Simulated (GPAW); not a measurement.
# S K ELNES/XANES of S on a Se site in Cu2Se from DFT, part 2 of 3

Aim: near-edge spectra at the defect, next to it and farther off in S on a Se site in Cu2Se.

GPAW 26.7.0; X-ray absorption from dipole matrix elements to empty bands, plane-wave PAW PBE.

So far. Step 3 (Ground state of the crystal): The mesh shows no gap, so the system is treated as a metal and the core electron is put at the Fermi level (neutral cell).

### 5. Spectrum with XCH, S atom 1

The holes are 7.1 Å apart. In GPAW the data set carries the hole's charge, so charge=0 means a charged cell and charge=-1 a neutral one. The excited electron is kept in the cell, where it fills the lowest empty states and screens the hole. After the field has converged, empty bands are computed with the density fixed and the dipole matrix elements are summed.

The absorber has 1 Cu at 2.38 Å, 4 Cu at 2.39 Å, 1 Cu at 2.40 Å and 2 Cu at 2.41 Å (cubic; the defect atom itself).

The input, xas.py:

```python
import numpy as np
from ase import Atoms
from ase.parallel import parprint, paropen
from gpaw import GPAW, PW, FermiDirac, Mixer, MixerDif, setup_paths
from gpaw.test import gen
setup_paths.insert(0, '.')
gen('S', name='fch1s', xcname='PBE', corehole=(1, 0, 1), write_xml=True)
from gpaw.mpi import world
world.barrier()

atoms = Atoms('SSe5Cu12',
    cell=[[2.901009, 5.802018, 2.901009],
     [5.802018, -2.901009, -2.901009],
     [-2.901009, 5.802018, -2.901009]],
    scaled_positions=[[0.9995508, 0.9997971, 0.9994301],
     [0.4990453, 0.3284452, 0.1652357],
     [0.9989771, 0.6667782, 0.3344897],
     [0.9978887, 0.3341482, 0.6682754],
     [0.4971423, 0.6695205, 0.8360848],
     [0.4990759, 0.9995655, 0.4997626],
     [0.3590855, 0.9994051, 0.878475],
     [0.8800201, 0.318057, 0.0411566],
     [0.3769736, 0.6644316, 0.2078958],
     [0.3753427, 0.3339023, 0.5413602],
     [0.8778656, 0.6802705, 0.7205108],
     [0.8798137, 0.9990473, 0.3563988],
     [0.1194157, 0.000804, 0.641733],
     [0.6244759, 0.3341378, 0.7919989],
     [0.1173349, 0.6823158, 0.9596074],
     [0.118967, 0.3166983, 0.2774146],
     [0.6247325, 0.6651144, 0.4567802],
     [0.6447679, 0.9976846, 0.1173891]],
    pbc=True)
atoms.calc = calc = GPAW(legacy_gpaw=True, mode=PW(400, force_complex_dtype=True), xc='PBE', setups={0: 'fch1s'},
    kpts={'size': (2, 3, 3), 'gamma': True}, occupations=FermiDirac(0.1),
    charge=-1, mixer=Mixer(0.1, 5, 50), maxiter=150,
    convergence={'density': 0.0001, 'eigenstates': 1e-6}, txt='scf.txt')
energy = atoms.get_potential_energy() + calc.get_reference_energy()
ef = calc.get_fermi_level()
out = dict(energy=energy, fermi=ef, forces=atoms.get_forces().tolist())
parprint(f'all-electron energy {energy:.4f} eV, Fermi level {ef:.4f} eV')
ev = np.array([[calc.get_eigenvalues(k, s) for k in range(len(calc.get_ibz_k_points()))] for s in range(calc.get_number_of_spins())])
out['homo'], out['lumo'], out['counts'] = ev[ev < ef].max(), ev[ev > ef].min(), sorted(set((ev < ef).sum((0, 2)).tolist()))
out['filled'] = (ev[:, 0] < ef).sum(1).tolist()

from ase.units import Ha
from gpaw.xas import dipole_matrix_elements
nb = int(calc.get_number_of_electrons() / 2) + 138
top, nb = nb, nb + 8 + nb // 12
nscf = calc.fixed_density(kpts={'size': (3, 3, 3), 'gamma': True}, nbands=nb,
    convergence={'bands': top, 'eigenstates': 1e-5}, maxiter=60, txt='nscf.txt')
cell = atoms.cell.array
ops = [cell.T @ U.T @ np.linalg.inv(cell.T) for U in nscf.wfs.kd.symmetry.op_scc]
E = np.arange(-6, 28, 0.1)
fwhm = np.interp(E, [4, 25], [0.9, 3.5])
Y, X, zero, highest = 0, 0, 1e9, 1e9
for spin in range(nscf.get_number_of_spins()):
    wfs = nscf.wfs
    A = dipole_matrix_elements(wfs.setups[0])
    eps = np.zeros((wfs.kd.nibzkpts, nb))
    d = np.zeros((3, A.shape[1], wfs.kd.nibzkpts, nb), complex)
    for kpt in wfs.kpt_u:
        if kpt.s == spin and 0 in kpt.P_ani:
            eps[kpt.k] = kpt.eps_n * Ha
            d[:, :, kpt.k] = (kpt.weight * wfs.nspins / 2) ** 0.5 * np.inner(A, kpt.P_ani[0])
    world.sum(eps)
    world.sum(d)
    T = np.einsum('amkn,bmkn->abkn', d, d.conj()).real
    T = sum(np.einsum('ai,ijkn,bj->abkn', R, T, R) for R in ops) / len(ops)
    empty = eps > ef
    zero, highest = min(zero, eps[empty].min()), min(highest, eps[:, top - 1].min())
    lines = [(eps, T, empty)] if spin == 0 else lines + [(eps, T, empty)]
for eps, T, empty in lines:
    f = np.einsum('aakn->akn', T).reshape(3, -1)
    x = eps.ravel() - zero
    w = np.interp(x, E, fwhm) / 2.35482
    g = np.exp(-0.5 * ((E[:, None] - x) / w) ** 2) / (w * (2 * np.pi) ** 0.5)
    Y = Y + (f * empty.ravel()) @ g.T
    X = X + (f * ~empty.ravel()) @ g.T
out.update(E=E.round(2).tolist(), xas=Y.tolist(), xes=X.tolist(), zero=zero, valid=highest - zero, nk=len(eps), nb=nb)
for i in range(0, len(E), 10):
    parprint(f'{E[i]:7.2f}', *(f'{v:10.3e}' for v in Y[:, i]))
import json
with paropen('out.json', 'w') as f:
    json.dump(out, f)
```

Started as:

```sh
$ OMP_NUM_THREADS=1 mpirun -n 4 gpaw python xas.py
```

Numbers of over 12 decimals in the logs are rounded to 6 here.

Output:

```text
Input parameters:
  charge: -1
  convergence: {density: 0.0001,
                eigenstates: 1e-06}
  kpts: {gamma: True,
         size: (2, 3, 3)}
  maxiter: 150
  mixer: {backend: pulay,
          beta: 0.1,
          method: separate,
          nmaxold: 5,
          weight: 50}
  mode: {ecut: 400.0,
         force_complex_dtype: True,
         name: pw}
  occupations: {fixmagmom: False,
                name: fermi-dirac,
                width: 0.1}
  setups: {0: fch1s}
  xc: PBE

Initialize ...

[... PAW data sets ...]

Reference energy: -879138.556815  # eV

Spin-paired calculation

[... convergence settings ...]
Symmetries present (total): 1
  [... symmetry matrices ...]

18 k-points: 2 x 3 x 3 Monkhorst-Pack grid + [1/4,0.000000,0.000000]
10 k-points in the irreducible part of the Brillouin zone
       k-points in crystal coordinates                weights
   0:     0.00000000    0.00000000    0.00000000          1/18
   1:     0.00000000    0.00000000    0.33333333          2/18
   2:     0.00000000    0.33333333   -0.33333333          2/18
   3:     0.00000000    0.33333333    0.00000000          2/18
   4:     0.00000000    0.33333333    0.33333333          2/18
   5:     0.50000000    0.00000000    0.00000000          1/18
   6:     0.50000000    0.00000000    0.33333333          2/18
   7:     0.50000000    0.33333333   -0.33333333          2/18
   8:     0.50000000    0.33333333    0.00000000          2/18
   9:     0.50000000    0.33333333    0.33333333          2/18

Wave functions: Plane wave expansion
  Cutoff energy: 400.000 eV
  Number of coefficients (min, max): 5305, 5340
  Pulay-stress correction: 0.000000 eV/Ang^3 (de/decut=0.000000)
  Using FFTW library
  Wavefunction extrapolation:
    Improved wavefunction reuse through dual PAW basis

Occupation numbers: Fermi-Dirac:
  width: 0.1000  # eV

Eigensolver
   Davidson(niter=2)

Densities:
  Coarse grid: 35*35*35 grid
  Fine grid: 70*70*70 grid
  Total Charge: 0.000000

Density mixing:
  Method: separate
  Backend: pulay
  Linear mixing parameter: 0.1
  old densities: 5
  Width of damping distribution: 1.1
  Damping of long wavelength oscillations: 50

[... Hamiltonian set-up ...]
Number of atoms: 18
Number of atomic orbitals: 132
Number of bands in calculation: 106
Number of valence electrons: 169
Bands to converge: occupied

... initialized

Initializing position-dependent things.

Density initialized from atomic densities
Creating initial wave functions:
  106 bands from LCAO basis set

                       Se
                        Cu
                            Se
                  Cu      Cu
                   Se         S
         Cu     Cu      Cu     Cu
                     Se
              Cu      Cu     Cu
                          Se
                 Cu    Cu

Atomic positions and initial magnetic moments

Positions:
   0 S      5.801191    8.697703   -2.900070    ( 0.0000,  0.0000,  0.0000)
   1 Se     2.874030    2.901348    0.015562    ( 0.0000,  0.0000,  0.0000)
   2 Se     5.796343    5.802469   -0.006646    ( 0.0000,  0.0000,  0.0000)
   3 Se     2.894945    8.697747   -0.013156    ( 0.0000,  0.0000,  0.0000)
   4 Se     2.901295    5.793123   -2.925560    ( 0.0000,  0.0000,  0.0000)
   5 Se     5.797505    2.895530   -2.901741    ( 0.0000,  0.0000,  0.0000)
   6 Cu     4.291813    4.281065   -4.406037    ( 0.0000,  0.0000,  0.0000)
[...]
15 Cu     1.377831    1.381069   -1.378403    ( 0.0000,  0.0000,  0.0000)
  16 Cu     4.346237    4.345453   -1.442272    ( 0.0000,  0.0000,  0.0000)
  17 Cu     7.318515    1.527757   -1.364361    ( 0.0000,  0.0000,  0.0000)

Unit cell:
           periodic     x           y           z      points  spacing
  1. axis:    yes    2.901009    5.802018    2.901009    35     0.1914
  2. axis:    yes    5.802018   -2.901009   -2.901009    35     0.1758
  3. axis:    yes   -2.901009    5.802018   -2.901009    35     0.1681

  Lengths:   7.105992   7.105992   7.105992
  Angles:  120.000000  70.528779  99.594068

Effective grid spacing dv^(1/3) = 0.1898

iter:   1   -86.056445
iter:   2   -76.740228   -0.95  -1.23
iter:   3   -73.970677   -1.34  -1.47
iter:   4   -73.706966   -2.01  -1.65
iter:   5   -73.623925   -2.94  -1.76
iter:   6   -73.580088   -3.34  -1.95
iter:   7   -73.567549c  -3.38  -2.57
iter:   8   -73.568257c  -3.83  -2.85
iter:   9   -73.566321c  -4.48  -3.22
iter:  10   -73.565599c  -4.93  -3.39
iter:  11   -73.565568c  -5.70  -3.51
iter:  12   -73.565543c  -6.22c -3.68
iter:  13   -73.565572c  -6.22c -3.75
iter:  14   -73.565591c  -6.96c -3.89
iter:  15   -73.565578c  -6.63c -4.02c

Converged after 15 iterations.

Dipole moment: (1.364925, 0.888916, 0.217650) |e|*Ang

Energy contributions relative to reference atoms: (reference = -879138.556815)

Kinetic:         -4.784238
Potential:      -10.497653
External:        +0.000000
XC:             -60.250788
Entropy (-ST):   -0.096968
Local:           +2.015585
SIC:             +0.000000
--------------------------
Free energy:    -73.614062
Extrapolated:   -73.565578

Showing only first 2 kpts
 Kpt  Band  Eigenvalues  Occupancy
  0    82      7.10335    1.97556
  0    83      7.21240    1.92899
  0    84      7.23098    1.91511
  0    85      7.40049    1.61102

  1    82      6.55922    1.99989
  1    83      6.83355    1.99834
  1    84      7.60050    0.71833
[...]
Fermi level: 7.54260

No gap
No difference between direct/indirect transitions

Forces in eV/Ang:
  0 S     0.02722    0.00353    0.03687
  1 Se   -0.09860   -0.00407    0.09813
  2 Se   -0.00586    0.00805    0.06787
  3 Se    0.04193    0.00802    0.01013
  4 Se    0.09644   -0.00244   -0.09284
  5 Se    0.01253   -0.00284   -0.00849
  6 Cu    0.35036    0.34015    0.34892
[...]
15 Cu    0.37399    0.37229   -0.32209
 16 Cu   -0.03320   -0.04082   -0.00725
 17 Cu   -0.38052   -0.37872   -0.37878
Scalar-relativistic atomic PBE calculation for S (Sulfur, Z=16)
Core hole in 1s state (1s occupation: 1.0)
450 radial gridpoints.
|------------------------------------------------|
|------------------------------------------------|
[... the atom generator's iteration count ...]

Energy contributions:
-------------------------
Kinetic:     +308.185547
XC:           -20.950884
Potential:   -594.586668
-------------------------
Total:       -307.352006

state      eigenvalue         ekin         rmax
-----------------------------------------------
1s^1.0 :   -94.934283   126.064227        0.062
2s^2.0 :    -9.388817    20.721762        0.372
2p^6.0 :    -7.534702    20.423216        0.303
3s^2.0 :    -1.143740     3.483173        1.293
3p^4.0 :    -0.718992     2.793039        1.390
-----------------------------------------------
(units: Bohr and Hartree)

Generating PAW setup
Kinetic energy of the core from tauc = 290.824512
Cutoffs:
rc(s)=1.840
rc(p)=1.850
rc(d)=1.700
rc(vbar)=1.720
rc(comp)=1.430
rc(nct)=1.850

Kinetic energy of the core states: 290.047046
Charge: 1.0
Core electrons: 9.0
Valence electrons: 6.0
Pseudo-core charge: 0.024184
Shape function alpha=4.890
Pseudo-electron charge 6.375793
state    eigenvalue         norm
--------------------------------
3s(2) :    -1.143740     1.241181
*s    :    -0.143740
3p(4) :    -0.718992     0.967312
*p    :     0.281008
*d    :     0.000000
--------------------------------

Diagonalizing with gridspacing h=0.050

state   all-electron     PAW
-------------------------------
3s:      -1.143740    -1.144551
3p:      -0.718992    -0.719674
*d:                   -0.150764
*f:                   -0.016520
-------------------------------
all-electron energy -879212.1224 eV, Fermi level 7.5426 eV
[...]
25.00  1.976e-06  1.973e-06  1.985e-06
  26.00  1.759e-06  1.820e-06  1.764e-06
  27.00  1.737e-06  1.787e-06  1.739e-06
```

Run time: 4.1 min. Hardware: 4 MPI ranks of Arm Neoverse V1, shared host; peak memory 0.52 GiB.

The S K spectrum, S atom 1, excited-electron core hole (neutral cell) (energy from the lowest empty level; intensity scaled to a mean of 1 over the first 20 eV):

```tsv
E (eV)	isotropic	ε ∥ x	ε ∥ y
-2.00	0.00	0.00	0.00
-1.25	0.00	0.00	0.00
-0.50	0.08	0.09	0.06
0.25	0.60	0.60	0.60
1.00	1.22	1.29	1.12
1.75	1.05	1.08	1.01
2.50	1.72	1.68	1.82
3.25	2.77	2.68	2.98
4.00	2.16	2.22	2.04
4.75	1.08	1.18	0.88
5.50	1.06	1.04	1.09
6.25	0.99	0.92	1.14
7.00	1.03	1.07	0.97
7.75	0.80	0.80	0.80
8.50	0.64	0.64	0.65
9.25	0.62	0.63	0.60
10.00	0.58	0.56	0.61
10.75	0.72	0.71	0.73
11.50	1.00	1.02	0.95
12.25	1.12	1.12	1.12
13.00	1.04	1.03	1.07
13.75	0.92	0.93	0.91
14.50	0.84	0.84	0.82
15.25	0.76	0.74	0.78
16.00	0.69	0.68	0.71
16.75	0.65	0.66	0.63
17.50	0.65	0.67	0.60
18.25	0.67	0.69	0.65
19.00	0.70	0.69	0.71
19.75	0.71	0.70	0.73
20.50	0.72	0.72	0.73
21.25	0.75	0.75	0.75
22.00	0.80	0.79	0.81
22.75	0.84	0.84	0.86
23.50	0.85	0.84	0.85
24.25	0.79	0.80	0.79
25.00	0.72	0.72	0.72
```

Main maxima below 24 eV (height): 1.2 eV (1.30), 3.5 eV (2.88), 6.8 eV (1.05), 12.3 eV (1.12) and 23.1 eV (0.85). A K edge sees empty p states on the absorber.

The total-energy difference is 2484.49 eV. One term is added: -16.94 eV, since the hole is spin-paired here and a spin-polarised one costs that much less in the free atom (computed apart). The photon energy is then 2467.55 eV. The functional leaves an error of a few eV in such absolute values.

### 6. Cell without a hole, the energy reference

The absorbing element, whose data set is made anew, changes for the next run, so it gets a reference energy of its own.

The input, scf.py:

```python
import numpy as np
from ase import Atoms
from ase.parallel import parprint, paropen
from gpaw import GPAW, PW, FermiDirac, Mixer, MixerDif, setup_paths
from gpaw.test import gen
setup_paths.insert(0, '.')
gen('Cu', name='nch1s', xcname='PBE', corehole=(1, 0, 0), write_xml=True)
from gpaw.mpi import world
world.barrier()

atoms = Atoms('SSe5Cu12',
    cell=[[2.901009, 5.802018, 2.901009],
     [5.802018, -2.901009, -2.901009],
     [-2.901009, 5.802018, -2.901009]],
    scaled_positions=[[0.9995508, 0.9997971, 0.9994301],
     [0.4990453, 0.3284452, 0.1652357],
     [0.9989771, 0.6667782, 0.3344897],
     [0.9978887, 0.3341482, 0.6682754],
     [0.4971423, 0.6695205, 0.8360848],
     [0.4990759, 0.9995655, 0.4997626],
     [0.3590855, 0.9994051, 0.878475],
     [0.8800201, 0.318057, 0.0411566],
     [0.3769736, 0.6644316, 0.2078958],
     [0.3753427, 0.3339023, 0.5413602],
     [0.8778656, 0.6802705, 0.7205108],
     [0.8798137, 0.9990473, 0.3563988],
     [0.1194157, 0.000804, 0.641733],
     [0.6244759, 0.3341378, 0.7919989],
     [0.1173349, 0.6823158, 0.9596074],
     [0.118967, 0.3166983, 0.2774146],
     [0.6247325, 0.6651144, 0.4567802],
     [0.6447679, 0.9976846, 0.1173891]],
    pbc=True)
atoms.calc = calc = GPAW(legacy_gpaw=True, mode=PW(400, force_complex_dtype=True), xc='PBE', setups={7: 'nch1s'},
    kpts={'size': (2, 3, 3), 'gamma': True}, occupations=FermiDirac(0.1),
    charge=0, mixer=Mixer(0.1, 5, 50), maxiter=150,
    convergence={'density': 0.0001, 'eigenstates': 1e-6}, txt='scf.txt')
energy = atoms.get_potential_energy() + calc.get_reference_energy()
ef = calc.get_fermi_level()
out = dict(energy=energy, fermi=ef, forces=atoms.get_forces().tolist())
parprint(f'all-electron energy {energy:.4f} eV, Fermi level {ef:.4f} eV')
ev = np.array([[calc.get_eigenvalues(k, s) for k in range(len(calc.get_ibz_k_points()))] for s in range(calc.get_number_of_spins())])
out['homo'], out['lumo'], out['counts'] = ev[ev < ef].max(), ev[ev > ef].min(), sorted(set((ev < ef).sum((0, 2)).tolist()))
out['filled'] = (ev[:, 0] < ef).sum(1).tolist()
import json
with paropen('out.json', 'w') as f:
    json.dump(out, f)
```

Started as:

```sh
$ OMP_NUM_THREADS=1 mpirun -n 4 gpaw python scf.py
```

Output:

```text
Input parameters:
  convergence: {density: 0.0001,
                eigenstates: 1e-06}
  kpts: {gamma: True,
         size: (2, 3, 3)}
  maxiter: 150
  mixer: {backend: pulay,
          beta: 0.1,
          method: separate,
          nmaxold: 5,
          weight: 50}
  mode: {ecut: 400.0,
         force_complex_dtype: True,
         name: pw}
  occupations: {fixmagmom: False,
                name: fermi-dirac,
[...]
*s    :     0.830641
4p(0) :    -0.025646     1.001365
*p    :     0.974354
3d(10):    -0.185175     0.276023
*d    :     0.814825
--------------------------------

Diagonalizing with gridspacing h=0.050

state   all-electron     PAW
-------------------------------
4s:      -0.169359    -0.169444
4p:      -0.025646    -0.025509
3d:      -0.185175    -0.185614
*f:                    0.070264
-------------------------------
all-electron energy -881696.6160 eV, Fermi level 7.3203 eV
[key lines of the parts left out:]
Converged after 14 iterations.
Dipole moment: (1.358522, 0.846528, 0.222941) |e|*Ang
Free energy:    -63.947704
Fermi level: 7.32028
```

Wall time 68 s (4 MPI ranks); peak memory 0.31 GiB.

Reference energy: -881696.616 eV with the cores included.

### 7. Spectrum with XCH, Cu atom 8

The holes are 7.1 Å apart. The excited electron is kept in the cell, where it fills the lowest empty states and screens the hole. After the field has converged, empty bands are computed with the density fixed and the dipole matrix elements are summed.

The absorber has 1 S at 2.39 Å and 3 Se at 2.55 Å (distorted tetrahedral; 2.4 Å from the defect atom).

Changes to xas.py since step 5:

```diff
@@ -6,3 +6,3 @@
 setup_paths.insert(0, '.')
-gen('S', name='fch1s', xcname='PBE', corehole=(1, 0, 1), write_xml=True)
+gen('Cu', name='fch1s', xcname='PBE', corehole=(1, 0, 1), write_xml=True)
 from gpaw.mpi import world
@@ -33,3 +33,3 @@
     pbc=True)
-atoms.calc = calc = GPAW(legacy_gpaw=True, mode=PW(400, force_complex_dtype=True), xc='PBE', setups={0: 'fch1s'},
+atoms.calc = calc = GPAW(legacy_gpaw=True, mode=PW(400, force_complex_dtype=True), xc='PBE', setups={7: 'fch1s'},
     kpts={'size': (2, 3, 3), 'gamma': True}, occupations=FermiDirac(0.1),
@@ -54,3 +54,3 @@
 E = np.arange(-6, 28, 0.1)
-fwhm = np.interp(E, [4, 25], [0.9, 3.5])
+fwhm = np.interp(E, [4, 25], [1.55, 3.5])
 Y, X, zero, highest = 0, 0, 1e9, 1e9
@@ -58,3 +58,3 @@
     wfs = nscf.wfs
-    A = dipole_matrix_elements(wfs.setups[0])
+    A = dipole_matrix_elements(wfs.setups[7])
     eps = np.zeros((wfs.kd.nibzkpts, nb))
@@ -62,5 +62,5 @@
     for kpt in wfs.kpt_u:
-        if kpt.s == spin and 0 in kpt.P_ani:
+        if kpt.s == spin and 7 in kpt.P_ani:
             eps[kpt.k] = kpt.eps_n * Ha
-            d[:, :, kpt.k] = (kpt.weight * wfs.nspins / 2) ** 0.5 * np.inner(A, kpt.P_ani[0])
+            d[:, :, kpt.k] = (kpt.weight * wfs.nspins / 2) ** 0.5 * np.inner(A, kpt.P_ani[7])
     world.sum(eps)
```

Started as:

```sh
$ OMP_NUM_THREADS=1 mpirun -n 4 gpaw python xas.py
```

Output:

```text
Input parameters:
  charge: -1
  convergence: {density: 0.0001,
                eigenstates: 1e-06}
  kpts: {gamma: True,
         size: (2, 3, 3)}
  maxiter: 150
  mixer: {backend: pulay,
          beta: 0.1,
          method: separate,
          nmaxold: 5,
          weight: 50}
  mode: {ecut: 400.0,
         force_complex_dtype: True,
         name: pw}
  occupations: {fixmagmom: False,
[...]
*d    :     0.265584
--------------------------------

Diagonalizing with gridspacing h=0.050

state   all-electron     PAW
-------------------------------
4s:      -0.505388    -0.505531
4p:      -0.286135    -0.286235
3d:      -0.734416    -0.734846
*f:                   -0.019789
-------------------------------
all-electron energy -872686.2326 eV, Fermi level 7.7605 eV
[...]
26.00  1.736e-07  1.767e-07  1.755e-07
  27.00  1.590e-07  1.599e-07  1.575e-07
[key lines of the parts left out:]
Converged after 14 iterations.
Dipole moment: (1.565195, 1.025689, 0.548644) |e|*Ang
Free energy:    -70.823610
Fermi level: 7.76055
```

Elapsed: 4.2 min, on 4 MPI ranks; peak memory 0.53 GiB; 17 min of CPU time.

The Cu K spectrum, Cu atom 8, excited-electron core hole (neutral cell) (energy from the lowest empty level; intensity scaled to a mean of 1 over the first 20 eV):

```tsv
E (eV)	isotropic	ε ∥ x	ε ∥ y	ε ∥ z
-2.00	0.00	0.00	0.00	0.00
-1.25	0.00	0.00	0.01	0.00
-0.50	0.05	0.05	0.06	0.05
0.25	0.24	0.24	0.24	0.24
1.00	0.51	0.53	0.48	0.52
1.75	0.63	0.63	0.62	0.63
2.50	0.90	0.88	0.93	0.89
3.25	1.22	1.22	1.23	1.21
4.00	1.11	1.12	1.10	1.12
4.75	0.89	0.90	0.87	0.89
5.50	0.86	0.88	0.85	0.86
6.25	0.95	0.96	0.96	0.94
7.00	1.05	1.06	1.05	1.04
7.75	1.13	1.15	1.11	1.13
8.50	1.20	1.22	1.20	1.18
9.25	1.24	1.24	1.27	1.23
10.00	1.25	1.22	1.27	1.26
10.75	1.31	1.30	1.30	1.34
11.50	1.43	1.43	1.40	1.45
12.25	1.47	1.46	1.48	1.48
13.00	1.39	1.36	1.42	1.39
13.75	1.23	1.20	1.25	1.23
14.50	1.04	1.03	1.04	1.05
15.25	0.88	0.88	0.87	0.89
16.00	0.78	0.78	0.77	0.79
16.75	0.74	0.74	0.73	0.75
17.50	0.75	0.74	0.76	0.75
18.25	0.79	0.78	0.81	0.78
19.00	0.84	0.84	0.85	0.83
19.75	0.89	0.90	0.87	0.88
20.50	0.91	0.93	0.88	0.91
21.25	0.91	0.93	0.88	0.90
22.00	0.92	0.93	0.91	0.91
22.75	0.96	0.97	0.97	0.95
23.50	1.02	1.02	1.04	1.01
24.25	1.07	1.06	1.08	1.07
25.00	1.07	1.06	1.08	1.08
```

Main maxima below 24 eV (height): 3.4 eV (1.24) and 12.2 eV (1.47). 

The total-energy difference is 9010.38 eV. One term is added: -29.93 eV, since the hole is spin-paired here and a spin-polarised one costs that much less in the free atom (computed apart). The photon energy is then 8980.45 eV. The tabulated edge of the element is 8979 eV. The functional leaves an error of a few eV in such absolute values.

[end of part 2 of 3]

[Banner, clock and machine lines of the logs are left out without a mark of their own.]

[Logs are printed without paths, hosts, clocks, repeated set-up lines and the standing remarks that a program may print on its own settings, such as how far it seeks lower states.]

[Hosts, paths, dates, database ids (printed as entryN), source tags and the programs' standing remarks are cut or masked in the printed files.]

[Lists of maxima count a maximum above −3 eV only where it reaches 4 % of the highest in the window and stands out from its surroundings by 2 % of it (1.5 % where it reaches 55 %); shoulders and weaker maxima are passed over, and of the rest the first, up to two pre-edge ones and the few strongest are named.]
